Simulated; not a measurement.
# Charge state −1 of V_F in BaSnF6 (R-3), part 2 of 2

How does the lattice of BaSnF6 (R-3) respond to V_F at charge −1, and which states lie at the filling edge? The model is a cell of 64 host atoms with 1 F taken out.

Plane-wave PAW DFT, LDA; relaxation and single points of a defect supercell at fixed charge in a uniform background.

So far: The starting structure; Relaxing the atoms, LDA.

## (3) Levels and charges at this geometry

Level of this step: plane-wave PAW DFT, LDA; single point of a charged defect supercell on the structure relaxed with LDA.

Defect states can disperse in a cell of this size, so the energy is taken again at a 2×2×2 shifted mesh, on the relaxed structure. This run also reports how far each state near the gap is spread.

The sampling is now a 2×2×2 shifted mesh.

qm1.point/input.yaml

```yaml
crystal:
  checkpoint: "../qm1.relax.run"
  host: checkpoint
total_charge: -1
basis:
  ecutwfc: 420
  xc_grid: 2
hamiltonian:
  xc: lda
kpoints:
  mp_grid: { grid: [2, 2, 2], shift: [0.5, 0.5, 0.5] }
scf:
  occupations: { method: fermi_dirac, width: 0.01 }
  max_iter: 60
output:
  forces: true
  eigenvalues: true
  charged_corrections:
    epsilon: [2.53, 2.53, 2.65]
    static_epsilon: [8.72, 8.72, 8.58]
    defect_position: [0.635119, 0.58194, 0.284689]
  eigenstates: { localisation: true }
  populations: true
  band_densities: [{ bands: [v1, v1] }, { bands: [c1, c1] }]
  write_density: true
  write_potential: true
  volumetric_format: npy
checkpoint:
  write: "../qm1.point.run"
  compress: false
  write_wavefunctions: false
  write_every: 100000
```

Launch:

```bash
$ dft run input.yaml --threads 4 --pin off --max-ram 6594MiB --backend cpu --events-out ev --progress --plain --runs-dir out
```

Numbers of over 12 decimals in the logs are rounded to 6 here.

What it wrote:

```text
[...]
crystal.checkpoint: the structure is that of <dir>, a `relax` run, at its step 8: its result, under lda at a charge of -1 e; 63 atoms read, 0 with a starting moment; no density is read with it (checkpoint.read); crystal.structure_sha256 for this input is
[...]
Crystal: 63 atoms, lattice volume = 867.372 Å³
Basis set: ecut = 420 eV, 16907 PW (Γ), exchange–correlation on 144×144×144 points (8 copies of the dense FFT grid, shifted against one another)
Bands: 324, of which v1, the nominal top of the filled ones, is band 261 counted from 1 (260 counted from 0)
Symmetry: 1 space group operations
[...]
k-points: 4 of 8 (time reversal used)
[...]
SCF iter   1: F=—  HF=-130636.305325 eV  |F-HF|=—  |Δ(HF+E_count)|=         —  Δρ=2.58e-2  dr2=4.32e0  ethr=1.77e-3  ⟨swp⟩=7.5  Hψ=6167  notcnv=0  defer=107
[...]
SCF iter   9: F=-130634.922471 eV  HF=-130634.922471 eV  |F-HF|=1.08e-8  |Δ(HF+E_count)|=   5.69e-7  Δρ=3.30e-6  dr2=8.44e-8  ethr=1.92e-11  ⟨swp⟩=18.8  Hψ=14094  notcnv=0
SCF 1 converged in 9 iterations: F = -130634.922471 eV  dr2 = 8.44e-8
[...]
SCF converged after 9 iterations
Free energy (F): -130634.922471 eV
[...]
Internal energy: -130634.922471 eV  (E = F + TS)
E sigma→0 (E₀):  -130634.922471 eV
Fermi energy:    8.405536 eV
[...]
--- Forces (eV/Å), atoms counted from 1 ---
  atom   1  Ba    -0.00379648    -0.01047594    -0.00242385
  atom   2  Sn     0.00059493     0.00195288     0.00407667
  [... 4 atoms left out ...]
  atom   7  F     -0.00319532    -0.00712909    -0.01132827
  [... 13 atoms left out ...]
  atom  21  F     -0.02725254    -0.02321579    -0.00502380
  [... 16 atoms left out ...]
  atom  38  F      0.00296303    -0.01364516     0.00332412
  [... 1 atom left out ...]
  atom  40  F     -0.00156808    -0.00086814    -0.00658880
  [... 8 atoms left out ...]
  atom  49  Ba     0.00488798    -0.01068118     0.04095963
  atom  50  Sn     0.04271155    -0.12102140    -0.08384980
  atom  51  F      0.04983517     0.07847417    -0.04822733
  [... 3 atoms left out ...]
  atom  55  F     -0.08478237     0.05245135    -0.05293384
  atom  56  Ba     0.00144727     0.03569980     0.00244366
  [... 2 atoms left out ...]
  atom  59  F      0.01212349    -0.02681828     0.02225197
  [... 4 atoms left out ...]
  max |Σ_I F_I| component: 1.10e-4 eV/Å
[...]
F Makov-Payne    = n/a  (the rows are of the electrons' constant alone; dft place-levels tells what screens the charge)
[...]
--- Band table (eV) ---
[...]
[... further k-points left out ...]
--- Löwdin populations: 63 sites ---
  site symbol       q [e]
     0     Ba      8.1913
     1     Sn     12.0922
  [... 4 atoms left out ...]
     6      F      7.5610
  [... 13 atoms left out ...]
    20      F      7.5581
  [... 16 atoms left out ...]
    37      F      7.5660
  [... 1 atom left out ...]
    39      F      7.5564
  [... 8 atoms left out ...]
    48     Ba      8.2077
    49     Sn     13.0393
    50      F      7.6439
  [... 3 atoms left out ...]
    54      F      7.6451
    55     Ba      8.1984
  [... 2 atoms left out ...]
    58      F      7.5531
  [... 4 atoms left out ...]
  spilling = 0.005892 (of n_electrons = 522.000000)
--- Band densities, each state counted as filled ---
  window                                       electrons  max residual (eV)  cut levels
  bands: [v1, v1]                               2.000000             2.4e-9           0
  bands: [c1, c1]                               2.000000             9.0e-5           0
```

Elapsed: 2 min, on 4 threads of Arm Neoverse V1, shared host; peak memory 4.6 GiB; 7.8 min of CPU time.

Reading the cycles: dr2 is the Hartree energy of the density residual (eV), the measure of convergence; HF is the Harris–Foulkes estimate of the energy, which meets the free energy F at convergence.

Under LDA at a 2×2×2 shifted mesh the largest force component on this structure is 0.12 eV/Å, so it isn't at rest in these settings.

From eigenstates.tsv, first k-point; energies on the run's zero. The participation number counts the atoms that a state is spread over, of 63; bands count from 0.

| spin | band | energy (eV) | occupation | participation | largest share on | share |
| --- | --- | --- | --- | --- | --- | --- |
| both | 255 | 4.313 | 2.00 | 3.7 | F52 | 0.48 |
| both | 256 | 4.354 | 2.00 | 5.5 | F51 | 0.33 |
| both | 257 | 4.507 | 2.00 | 4.5 | F54 | 0.33 |
| both | 258 | 4.518 | 2.00 | 4.8 | F55 | 0.28 |
| both | 259 | 4.678 | 2.00 | 5.1 | F51 | 0.25 |
| both | 260 | 7.273 | 2.00 | 4.2 | Sn50 | 0.44 |
| both | 261 | 9.642 | 0.00 | 40.1 | Sn2 | 0.08 |
| both | 262 | 9.971 | 0.00 | 24.1 | Sn57 | 0.11 |
| both | 263 | 9.995 | 0.00 | 24.5 | Sn34 | 0.10 |
| both | 264 | 10.162 | 0.00 | 28.7 | Sn34 | 0.09 |
| both | 265 | 10.193 | 0.00 | 23.9 | Sn57 | 0.12 |

Under LDA at the first k-point of a 2×2×2 shifted mesh, the highest filled state is spread over 4 of 63 atoms, and the lowest empty one, 2.37 eV above it, is spread over 40 of 63 atoms.

Valence electrons by atom (Löwdin), nearest atoms first, with the excess over far atoms of the same element, which can also hold differences between inequivalent host sites (the log counts sites from 0):

```
atom  distance from the centre (Å)  electrons  excess
Sn50                          1.60     13.039   0.945
 F38                          2.57      7.566   0.008
 F21                          2.61      7.558   0.000
  F7                          2.70      7.561   0.003
 F55                          2.73      7.645   0.087
 F51                          2.76      7.644   0.086
Ba56                          2.81      8.198   0.003
Ba49                          2.87      8.208   0.013
```

Smooth density of the highest filled band in the ab plane at fractional z = 0.283, through the centre, with atoms of Sn and F within 0.45 Å of it.

Ten even steps from '_' (-0.14 Å⁻³) to '@' (0.23 Å⁻³), each cell a mean:
```
------------------------------------------------------
------------------------------------------------------
------------------------------------------------------
------------------------------------======------------
--------------------------------======++======--------
------------------------------====++**==--======------
----------------------------====++##**____==++==------
----------------------------====**@@##----**++==------
----------------------------====**%%@@@@%%##++==------
--------==----------------======++##%%%%##++====------
----------------------------======++++++++====--------
----------------------------================----------
------------------------------============------------
------------------------------------------------------
------------------------------------------------------
------------------------------------------------------
------------------------------------------------------
------------------------------------------------------
------------------------------------------------------
------------------------------------------------------
------------------------------------------------------
------------------------------------------------------
------------------------------------------------------
------------------------------------------------------
```
Columns run along a (9.6 Å), rows up along b (9.6 Å). Atoms in or near the plane, at fractional coordinates: Sn at (0.25, 0.25), F at (0.13, 0.08), Sn at (0.25, 0.75), F at (0.14, 0.57), Sn at (0.75, 0.25), F at (0.63, 0.09), Sn at (0.73, 0.72).

Smooth density of the lowest empty band in the ab plane at fractional z = 0.283, through the centre, with atoms of Sn and F within 0.45 Å of it.

Ten even steps from '0' (-0.01 Å⁻³) to '9' (0.13 Å⁻³), each cell a mean:
```
111111111111111111111111111
111111111111111111111111111
111111111111111111111111111
111111111111111111111111111
111112212211111111111111111
111112001211111111111111111
111112111111111111100111111
111111121111111111111111111
111111111111111111111111111
111252111111111111111111111
111121111111111111111111111
111111111111111111111111111
111111111111111111111111111
111111111111111111111111111
111111111111111111111111111
111112232111111111122211111
111123223211111111221221111
111123002211111111210121111
111123112211111111221221111
111111232111111111112211111
111231111111111114211111111
111592111111111127311111111
111311111111111121111111111
111111111111111111111111111
```
Columns run along a (9.6 Å), rows up along b (9.6 Å). Atoms in or near the plane, at fractional coordinates: Sn at (0.25, 0.25), F at (0.13, 0.08), Sn at (0.25, 0.75), F at (0.14, 0.57), Sn at (0.75, 0.25), F at (0.63, 0.09), Sn at (0.73, 0.72).

Electrostatic potential energy in the ab plane at fractional z = 0.283, through the centre, with atoms of Sn and F within 0.45 Å of it. With pseudopotentials it is smooth inside the atoms' cores, unlike the true potential.

Ten even steps from '0' (-23 eV) to '9' (14 eV), each cell a mean:
```
999999999867999999999999999
999999998526999999999985799
999998777768999999999975799
999986434678999999876788999
999863564368999997544358999
999853997368999985489637899
999853885377899984699837899
999863333687999985588548999
998424667889999987544578999
994001788999999998877899999
993002899999999999999999999
997348999999999999999999999
999999999867999999999997789
999999988636999999998884589
999998777768999999877777799
999985333578999998643347899
999863674378999987447635899
999744997368999986389935899
999743774478999986368636789
999864334689999986533367899
997214667899999820266788999
981002889999999400068999999
981005999999999500289999999
997569999999999966999999999
```
Columns run along a (9.6 Å; values clipped at the 3rd and 97th percentile), rows up along b (9.6 Å). Atoms in or near the plane, at fractional coordinates: Sn at (0.25, 0.25), F at (0.13, 0.08), Sn at (0.25, 0.75), F at (0.14, 0.57), Sn at (0.75, 0.25), F at (0.63, 0.09), Sn at (0.73, 0.72).

## (4) One more run at this charge

The first relaxation is repeated from another random start, with a change in its input.

qm1.try0/input.yaml

```yaml
crystal:
  lattice:
    - [7.21726092, 4.1668875, 4.80695195]
    - [-7.21726092, 4.1668875, 4.80695195]
    - [0.0, -8.3337751, 4.80695187]
  atoms:
    - { symbol: Ba, position: [0.0, 0.0, 0.0] }
    - { symbol: Sn, position: [0.25, 0.25, 0.25] }
[... 4 atom lines left out ...]
    - { symbol: F, position: [0.36605105, 0.42269629, 0.21671896] }
[... 13 atom lines left out ...]
    - { symbol: F, position: [0.42269629, 0.71671896, 0.36605105] }
[... 16 atom lines left out ...]
    - { symbol: F, position: [0.71671896, 0.36605105, 0.42269629] }
    - { symbol: F, position: [0.86605105, 0.42269629, 0.21671896] }
    - { symbol: F, position: [0.57730371, 0.28328104, 0.13394895] }
[... 8 atom lines left out ...]
    - { symbol: Ba, position: [0.5, 0.5, 0.0] }
    - { symbol: Sn, position: [0.75, 0.75, 0.25] }
    - { symbol: F, position: [0.78328104, 0.63394895, 0.07730371] }
    - { symbol: F, position: [0.92269629, 0.71671896, 0.36605105] }
    - { symbol: F, position: [0.71671896, 0.86605105, 0.42269629] }
[... 1 atom line left out ...]
    - { symbol: F, position: [0.57730371, 0.78328104, 0.13394895] }
    - { symbol: Ba, position: [0.5, 0.5, 0.5] }
[... 6 atom lines left out ...]
    - { symbol: F, position: [0.57730371, 0.78328104, 0.63394895] }
  host:
    repeats: [2, 2, 2]
    atoms:
      - { symbol: Ba, position: [0.0, 0.0, 0.0] }
      - { symbol: Sn, position: [0.5, 0.5, 0.5] }
      # ... 6 more atoms of the perfect host
total_charge: -1
basis:
  ecutwfc: 420
  xc_grid: 2
hamiltonian:
  xc: lda
kpoints:
  mp_grid: { grid: [1, 1, 1] }
scf:
  occupations: { method: fermi_dirac, width: 0.2 }
  max_iter: 60
output:
  forces: true
  charged_corrections:
    epsilon: [2.53, 2.53, 2.65]
    static_epsilon: [8.72, 8.72, 8.58]
    defect_position: [0.635119, 0.58194, 0.284689]
relax:
  f_tol: 0.02
  max_steps: 40
  random_displacement: { amplitude: 0.03, seed: 2799 }
```

What it wrote:

```text
[...]
band count auto-derived: 335 (N_el = 522.0; filled up to band 261; 324 by the electrons, moments and atoms)
[...]
Crystal: 63 atoms, lattice volume = 867.372 Å³
Basis set: ecut = 420 eV, 16907 PW (Γ), exchange–correlation on 144×144×144 points (8 copies of the dense FFT grid, shifted against one another)
Bands: 335, of which v1, the nominal top of the filled ones, is band 261 counted from 1 (260 counted from 0)
Symmetry: 1 space group operations
k-points: 1
[...]
SCF iter   1: F=—  HF=-130635.452824 eV  |F-HF|=—  |Δ(HF+E_count)|=         —  Δρ=2.87e-2  dr2=8.48e0  ethr=1.77e-3  ⟨swp⟩=11.0  Hψ=1839  notcnv=0  defer=7
[...]
SCF iter   9: F=-130633.107009 eV  HF=-130633.107009 eV  |F-HF|=3.18e-8  |Δ(HF+E_count)|=   2.11e-6  Δρ=7.99e-6  dr2=5.27e-7  ethr=1.92e-9  ⟨swp⟩=4.0  Hψ=1068  notcnv=0
SCF 1 converged in 9 iterations: F = -130633.107009 eV  dr2 = 5.27e-7
[...]
relax step   1: F+E_penalty+E_count = -130633.10700896 eV  Δ(F+E_penalty+E_count) = +0.000e0 eV  max|allowed force component| = 1.974e0 eV/Å  Δτ_max = 0.0000 Å  (9 SCF iters, dr2 threshold 1.00e-5 eV, accepted)
[...]
relax step   2: F+E_penalty+E_count = -130633.98299969 eV  Δ(F+E_penalty+E_count) = -8.760e-1 eV  max|allowed force component| = 1.841e0 eV/Å  Δτ_max = 0.1923 Å  (7 SCF iters, dr2 threshold 1.00e-4 eV, accepted)
[...]
relax step   5: F+E_penalty+E_count = -130634.77980856 eV  Δ(F+E_penalty+E_count) = -1.445e-1 eV  max|allowed force component| = 2.410e-1 eV/Å  Δτ_max = 0.0768 Å  (9 SCF iters, accepted)
[...]
[... 4 atoms left out ...]
  atom   7  F     -0.00079329     0.00051103    -0.00002938
  [... 13 atoms left out ...]
  atom  21  F     -0.00076123    -0.00029480    -0.00023744
  [... 16 atoms left out ...]
  atom  38  F      0.00240368    -0.00125725     0.00085039
  [... 10 atoms left out ...]
  atom  49  Ba     0.00281788     0.00089563     0.00400107
  atom  50  Sn    -0.00074731    -0.01039118     0.00914509
  atom  51  F     -0.00010280     0.00460459    -0.00315873
  atom  52  F     -0.00216437    -0.00061481    -0.00178333
  atom  53  F      0.00201504     0.00347728    -0.00690770
  [... 1 atom left out ...]
  atom  55  F     -0.00299136     0.00042264    -0.00287276
  atom  56  Ba     0.00136112    -0.00203005     0.00029181
  [... 7 atoms left out ...]
  max |Σ_I F_I| component: 9.65e-5 eV/Å
[...]
--- Band table (eV) ---
[...]
--- Relaxed structure (9 steps of the walk, 7 accepted, 0 SCFs on fresh bases) ---
  F+E_penalty+E_count = -130634.79670272 eV   max|allowed force component| = 1.039e-2 eV/Å
  atoms:
    - { symbol: Ba, position: [-0.007422, -0.006981, 0.009872] }
    - { symbol: Sn, position: [0.251530, 0.252604, 0.248383] }
    [... 4 atoms left out ...]
    - { symbol: F, position: [0.373259, 0.424762, 0.219733] }
    [... 13 atoms left out ...]
    - { symbol: F, position: [0.427897, 0.708040, 0.362187] }
    [... 16 atoms left out ...]
    - { symbol: F, position: [0.711658, 0.378618, 0.415823] }
    [... 10 atoms left out ...]
    - { symbol: Ba, position: [0.504224, 0.508719, -0.007382] }
    - { symbol: Sn, position: [0.733955, 0.718333, 0.266532] }
    - { symbol: F, position: [0.778818, 0.623670, 0.059368] }
    - { symbol: F, position: [0.946622, 0.721847, 0.377903] }
    - { symbol: F, position: [0.722658, 0.885391, 0.438182] }
    [... 1 atom left out ...]
    - { symbol: F, position: [0.563450, 0.777260, 0.119884] }
    - { symbol: Ba, position: [0.494490, 0.498049, 0.507457] }
    [... 7 atoms left out ...]
[key lines of the parts left out:]
SCF converged after 6 iterations
Free energy (F): -130634.796703 eV
Fermi energy:    8.191616 eV
```

Wall time 66 s (4 threads); peak memory 1.1 GiB; 4.1 min of CPU time.

What was changed: wide smearing. The energy moves by 4.3 meV alone, so this change doesn't matter here.

From the caveats of place-levels on the LDA run of this state at a 2×2×2 shifted mesh, each cut to its opening words:

- charge −1: how wide its charge is, is not read beside other atoms or cores, and a band state would take no correction
- charge −1: its alignment with the host at atomic sites is doubtful: the mean over the far sites moves by -0.0742 eV from their farther parts to their nearer, more than [...]

## (5) Summary of results

```json
{
  "charge": "−1",
  "total moment": "none, the run has no spin polarisation",
  "energy gained in the first finished relaxation of this state as set up": "1.88 eV, from the randomly displaced start",
  "largest displacement from the ideal sites": "0.39 Å",
  "atoms nearest to the centre": "Sn 1.60, F 2.57, F 2.61, F 2.70, F 2.73, F 2.76, Ba 2.81 Å",
  "correction by place-levels, image charge and alignment (LDA)": "0.31 eV",
  "highest filled state at the first k-point": "spread over 4 of 63 atoms",
  "lowest empty state at the first k-point": "2.37 eV above it, spread over 40 of 63 atoms"
}
```

**Reading.** At charge −1 the cell relaxes by 1.88 eV from its start (a figure that depends in part on that start) in its first finished relaxation; after the last one (LDA) atoms stand up to 0.39 Å from the ideal sites; at the first k-point the highest filled state is spread over 4 of 63 atoms and the lowest empty one lies 2.37 eV above it. place-levels (LDA) holds charge −1 at 0 μB, and puts (0/−1) at 4.01 eV above the valence top, with a gap of 5.42 eV. The energy fell by 1.880 eV from the randomly displaced start; against the sites as typed, Sn50 ends farthest off, by 0.39 Å, once the mean shift is taken out. Keep in mind: LDA makes the gap too small and tends to spread out bound carriers; spin–orbit coupling, which can matter with heavy atoms, is left out; force components of up to 0.12 eV/Å remain in a run at the final settings.

[Logs are printed without paths, hosts, clocks, repeated set-up lines and the standing remarks that a program may print on its own settings, such as how far it seeks lower states.]

[Hosts, paths, dates, database ids (printed as entryN), source tags and the programs' standing remarks are cut or masked in the printed files.]

[A defect's name tells the site on which it was built; relaxed atoms can leave that site.]

[For some hosts the program warned that the k-mesh of the response run may be too coarse for force constants and the static dielectric constant; such warnings are not shown here.]
